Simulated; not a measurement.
# Angle-resolved view of monolayer TiSeS, part 2 of 2

How far below the vacuum do the levels of monolayer TiSeS lie, and where along the normal do they sit?

DFT, PBEsol, plane-wave PAW, default files, scalar-relativistic.

So far. Step 2 (The crystal that the slab is cut from): The largest force, 0.17 eV/Å, shows that the atoms would still move at this level, mesh and basis. At -2.8 GPa the cell is away from the equilibrium volume of this level: left free, it would shrink.

## 4. Layer-resolved bands, DOS and potential (continued)

Shapes are the site's partial DOS without matrix elements, which overweights lines from ligand s bands. Intensity against emission energy less the core level's binding energy, zero at the Fermi level; read off at these points; 7 of 11 lines; values in % of the unpolarised maximum:

| emission energy less the core level's binding energy (eV) | Se K-beta valence | Se K-beta valence, E along x | Se K-beta valence, E along y | Se K-beta valence, E along z | Se L3-N1 | Ti L-alpha | S K-beta |
| --- | --- | --- | --- | --- | --- | --- | --- |
| -15.50 | 1.97 | 1.99 | 1.99 | 1.93 | 12.7 | 0.543 | 0.420 |
| -15.00 | 2.21 | 2.24 | 2.24 | 2.15 | 17.9 | 0.720 | 0.486 |
| -14.50 | 2.51 | 2.57 | 2.57 | 2.41 | 26.5 | 1.02 | 0.586 |
| -14.00 | 2.88 | 2.95 | 2.95 | 2.72 | 40.1 | 1.59 | 0.742 |
| -13.50 | 3.28 | 3.39 | 3.39 | 3.07 | 59.4 | 2.82 | 0.967 |
| -13.00 | 3.68 | 3.80 | 3.80 | 3.42 | 82.5 | 5.66 | 1.24 |
| -12.50 | 4.00 | 4.12 | 4.12 | 3.74 | 99.1 | 10.0 | 1.44 |
| -12.00 | 4.22 | 4.32 | 4.32 | 4.00 | 90.6 | 9.36 | 1.36 |
| -11.50 | 4.41 | 4.48 | 4.48 | 4.25 | 62.7 | 4.82 | 1.18 |
| -11.00 | 4.67 | 4.73 | 4.73 | 4.55 | 39.0 | 2.50 | 1.11 |
| -10.50 | 5.07 | 5.12 | 5.12 | 4.96 | 24.9 | 1.59 | 1.16 |
| -10.00 | 5.65 | 5.70 | 5.70 | 5.53 | 16.9 | 1.20 | 1.29 |
| -9.50 | 6.43 | 6.51 | 6.51 | 6.28 | 12.2 | 1.03 | 1.48 |
| -9.00 | 7.48 | 7.59 | 7.59 | 7.27 | 9.15 | 0.987 | 1.75 |
| -8.50 | 8.89 | 9.05 | 9.05 | 8.56 | 7.16 | 1.03 | 2.14 |
| -8.00 | 10.8 | 11.0 | 11.0 | 10.3 | 5.80 | 1.16 | 2.68 |
| -7.50 | 13.4 | 13.8 | 13.8 | 12.6 | 4.86 | 1.40 | 3.51 |
| -7.00 | 17.1 | 17.8 | 17.8 | 15.8 | 4.22 | 1.83 | 4.84 |
| -6.50 | 22.6 | 23.6 | 23.6 | 20.5 | 3.85 | 2.67 | 7.25 |
| -6.00 | 30.5 | 32.1 | 32.1 | 27.2 | 3.81 | 4.75 | 12.4 |
| -5.50 | 41.4 | 43.6 | 43.6 | 37.0 | 4.26 | 11.4 | 24.4 |
| -5.00 | 54.9 | 57.3 | 57.3 | 50.1 | 5.33 | 23.0 | 45.0 |
| -4.50 | 68.4 | 70.0 | 70.0 | 65.0 | 6.54 | 38.1 | 68.7 |
| -4.00 | 78.7 | 78.2 | 78.2 | 79.6 | 6.80 | 41.7 | 72.7 |
| -3.50 | 86.1 | 82.4 | 82.4 | 93.5 | 6.16 | 49.3 | 75.2 |
| -3.00 | 92.8 | 85.9 | 85.9 | 106 | 6.20 | 83.2 | 95.8 |
| -2.50 | 98.2 | 88.6 | 88.6 | 117 | 6.38 | 92.6 | 92.9 |
| -2.17 | 99.9 | 89.1 | 89.1 | 121 | 6.38 | 59.4 | 74.5 |
| -2.08 | 100.0 | 89.0 | 89.0 | 122 | 6.32 | 52.4 | 70.3 |
| -2.00 | 99.8 | 88.8 | 88.8 | 122 | 6.23 | 47.3 | 67.1 |
| -1.50 | 94.3 | 84.9 | 84.9 | 113 | 5.16 | 39.0 | 55.5 |
| -1.00 | 80.4 | 74.8 | 74.8 | 91.2 | 3.61 | 32.6 | 36.8 |
| -0.50 | 61.7 | 59.4 | 59.4 | 65.9 | 2.37 | 25.9 | 18.8 |
| 0.00 | 44.4 | 43.4 | 43.4 | 45.9 | 1.73 | 20.6 | 10.5 |
| 0.50 | 31.5 | 30.8 | 30.8 | 32.5 | 1.29 | 3.52 | 5.65 |
| 1.00 | 22.8 | 22.2 | 22.2 | 23.9 | 1.04 | 1.86 | 3.76 |

The spectra weight each projected shell by its atomic cross section (Dirac–Hartree–Slater) and angular factor, for unpolarised light with the analyser at 60° from the beam. Broadening, on top of any smearing of the DOS itself: a Gaussian of 0.15 eV and a Lorentzian of 0.1 eV plus 0.08 times the binding energy (full widths), Fermi edge at 300 K. Each atom is damped by exp[−depth/(λ cos θ)], θ = 45° from the normal, λ from the universal curve. Curves are cut 10 eV under the photon energy, above any shell that the free atom's threshold puts out of reach, or at the lower edge of the window: 15.8 eV at 100 eV, 15.8 eV at 1486.7 eV and 15.8 eV at 5950 eV. A star in tables and legends marks shells that hold the states left over by the projection (1.0 % of the filled ones), a stand-in for orbitals that the files don't project on. Dipole terms alone, which is rough above 3 keV; no background, satellites or final-state effects.

How the area divides among the shells (%):

```
shell  100 eV  1486.7 eV  5950 eV
Se 4s     8.8       26.2     45.1
Se 4p     7.9       38.9     28.9
Ti 4s     0.6        1.6      2.1
Ti 3d    57.2        2.9      0.3
 S 3s     6.9       18.7     20.2
 S 3p    18.5       11.6      3.5
```

Cross sections used, in Mb an electron:

```csv
shell,100 eV,1486.7 eV,5950 eV
Se 4s,0.065,0.0011,6.6e-5
Se 4p,0.027,6.9e-4,1.9e-5
Ti 4s,0.022,2.3e-4,1.0e-5
Ti 3d,0.44,9.2e-5,3.0e-7
S 3s,0.12,9.8e-4,3.4e-5
S 3p,0.13,2.5e-4,2.5e-6
```

Regions along c: top from 10.1 to 14.4 Å, middle from 8.2 to 9.8 Å, bottom from 3.5 to 7.8 Å.

States with weight above 0.08 nearest the zero at K of the zone, within the window kept, -5.5 to 3.4 eV (levels that the program groups as degenerate share a row):

```csv
E (eV),"weight, total","weight, top","weight, middle","weight, bottom"
-4.47,1.00,0.01,0.25,0.57
-4.23,1.00,0.29,0.16,0.37
-4.22,1.00,0.48,0.32,0.04
-2.92,1.00,0.40,0.09,0.36
-2.54,1.00,0.07,0.34,0.48
-2.40,1.00,0.45,0.45,0.02
1.39,1.00,0.02,0.82,0.05
1.61,1.00,0.08,0.79,0.08
1.66,1.00,0.15,0.72,0.07
3.22,1.00,0.13,0.74,0.06
```

States with weight above 0.08 nearest the zero at Γ of the zone, within the window kept, -5.5 to 3.4 eV (levels that the program groups as degenerate share a row):

| E (eV) | weight, total | weight, top | weight, middle | weight, bottom |
| --- | --- | --- | --- | --- |
| -4.90 | 1.00 | 0.20 | 0.45 | 0.28 |
| -2.54 | 2.00 | 0.12 | 1.00 | 0.58 |
| -1.76 | 1.00 | 0.37 | 0.23 | 0.23 |
| 0.56 | 2.00 | 0.06 | 1.63 | 0.11 |
| 0.66 | 2.00 | 0.85 | 0.27 | 0.57 |
| 0.98 | 1.00 | 0.08 | 0.55 | 0.22 |

States with weight above 0.08 nearest the zero at M of the zone, within the window kept, -5.5 to 3.4 eV (levels that the program groups as degenerate share a row):

| E (eV) | weight, total | weight, top | weight, middle | weight, bottom |
| --- | --- | --- | --- | --- |
| -5.50 | 1.00 | 0.26 | 0.25 | 0.32 |
| -4.40 | 1.00 | 0.36 | 0.16 | 0.33 |
| -3.01 | 1.00 | 0.14 | 0.42 | 0.34 |
| -2.66 | 1.00 | 0.08 | 0.34 | 0.41 |
| -2.06 | 1.00 | 0.40 | 0.31 | 0.19 |
| -0.96 | 1.00 | 0.46 | 0.19 | 0.18 |
| -0.06 | 1.00 | 0.08 | 0.59 | 0.21 |
| 1.71 | 1.00 | 0.00 | 0.95 | 0.01 |
| 2.11 | 1.00 | 0.03 | 0.86 | 0.03 |

The largest force component on a free atom is 0.057 eV/Å, a little over the usual target of 0.03 eV/Å. At the Fermi level the DOS is 0.89 states/eV a cell, and on the broadened curves Ti 3d holds 69 % of the total there.

## 5. Without the dipole correction

Leaving out the dipole correction shows the spurious field between unlike faces.

input.yaml reads:

```yaml
crystal:
  lattice:
    - [3.3641718811, 0.0, 0.0]
    - [-1.6820859406, 2.9134583118, 0.0]
    - [0.0, 0.0, 17.9203091127]
  atoms:
    - { symbol: Se, position: [0.6666666667, 0.3333333333, 0.5839447611] }
    - { symbol: Ti, position: [0.3333333333, 0.6666666667, 0.4925090764] }
    - { symbol: S, position: [0.0, 0.0, 0.4162897055] }
kpoints:
  mp_grid: { grid: [12, 12, 1] }
scf:
  occupations: { method: fermi_dirac, width: 0.05 }
  n_extra_bands: 8
hamiltonian:
  xc: pbesol
  pseudopotentials: { kind: paw }
output:
  forces: true
  write_potential: true
  volumetric_format: []
  dos:
    projected: true
    de: 0.05
    e_range: [-30, 12]
    method: { smearing: { sigma: 0.15, scheme: gaussian } }
```

Run with:

```sh
dft run input.yaml --threads 2 --pin off --max-ram 4096MiB --backend cpu --events-out ev --progress --plain --runs-dir out
```

The job ended after 4.4 s (2 threads of Arm Neoverse V1, shared host; peak memory 0.43 GiB).

Residual by cycle:

cycle, log10 residual and a bar from the least value:
```
        1       -0.9 ##############################
        2       -1.1 #############################
        3       -2.4 ########################
        4       -4.3 ################
        5       -5.6 ##########
        6       -6.6 ######
        7       -7.9
```

The run finished; it serves as a test, and its numbers are not taken as the result.

## 6. Outcome

```
work function : 5.38 eV (other face 5.49 eV)
```

In words: The Fermi level of monolayer TiSeS lies 5.38 eV (other face 5.49 eV) below the vacuum. At 1486.7 eV the valence spectrum has its highest listed peaks within 13 eV at 1.4 eV (Se 4p), 2.1 eV (Se 4p), 2.9 eV (Se 4p), 4.2 eV (Se 4p) and 12.3 eV (Se 4s). The shell named is the one with most of the intensity, cross sections included, not always the one with most states there. In the main run, from 1486.7 eV towards hard X-rays the Se 4s share grows by 19 points, as its cross section falls more slowly with photon energy than those of the shells it gains on. The run has no spin polarisation and ends without a clear gap; magnetic or distorted states weren't searched for. The structure comes from a computed Materials Project entry, not from a measurement. Small or evenly spaced maxima in the DOS and spectra can be ripples of the k-mesh.

[Logs are printed without paths, hosts, clocks, repeated set-up lines and the standing remarks that a program may print on its own settings, such as how far it seeks lower states.]

[Hosts, paths, dates, database ids (printed as entryN), source tags and the programs' standing remarks are cut or masked in the printed files.]

[Maps of the electrostatic potential energy from the program leave out the sawtooth potential of an applied field or a dipole correction, so their vacuum need not be flat; work functions include it.]
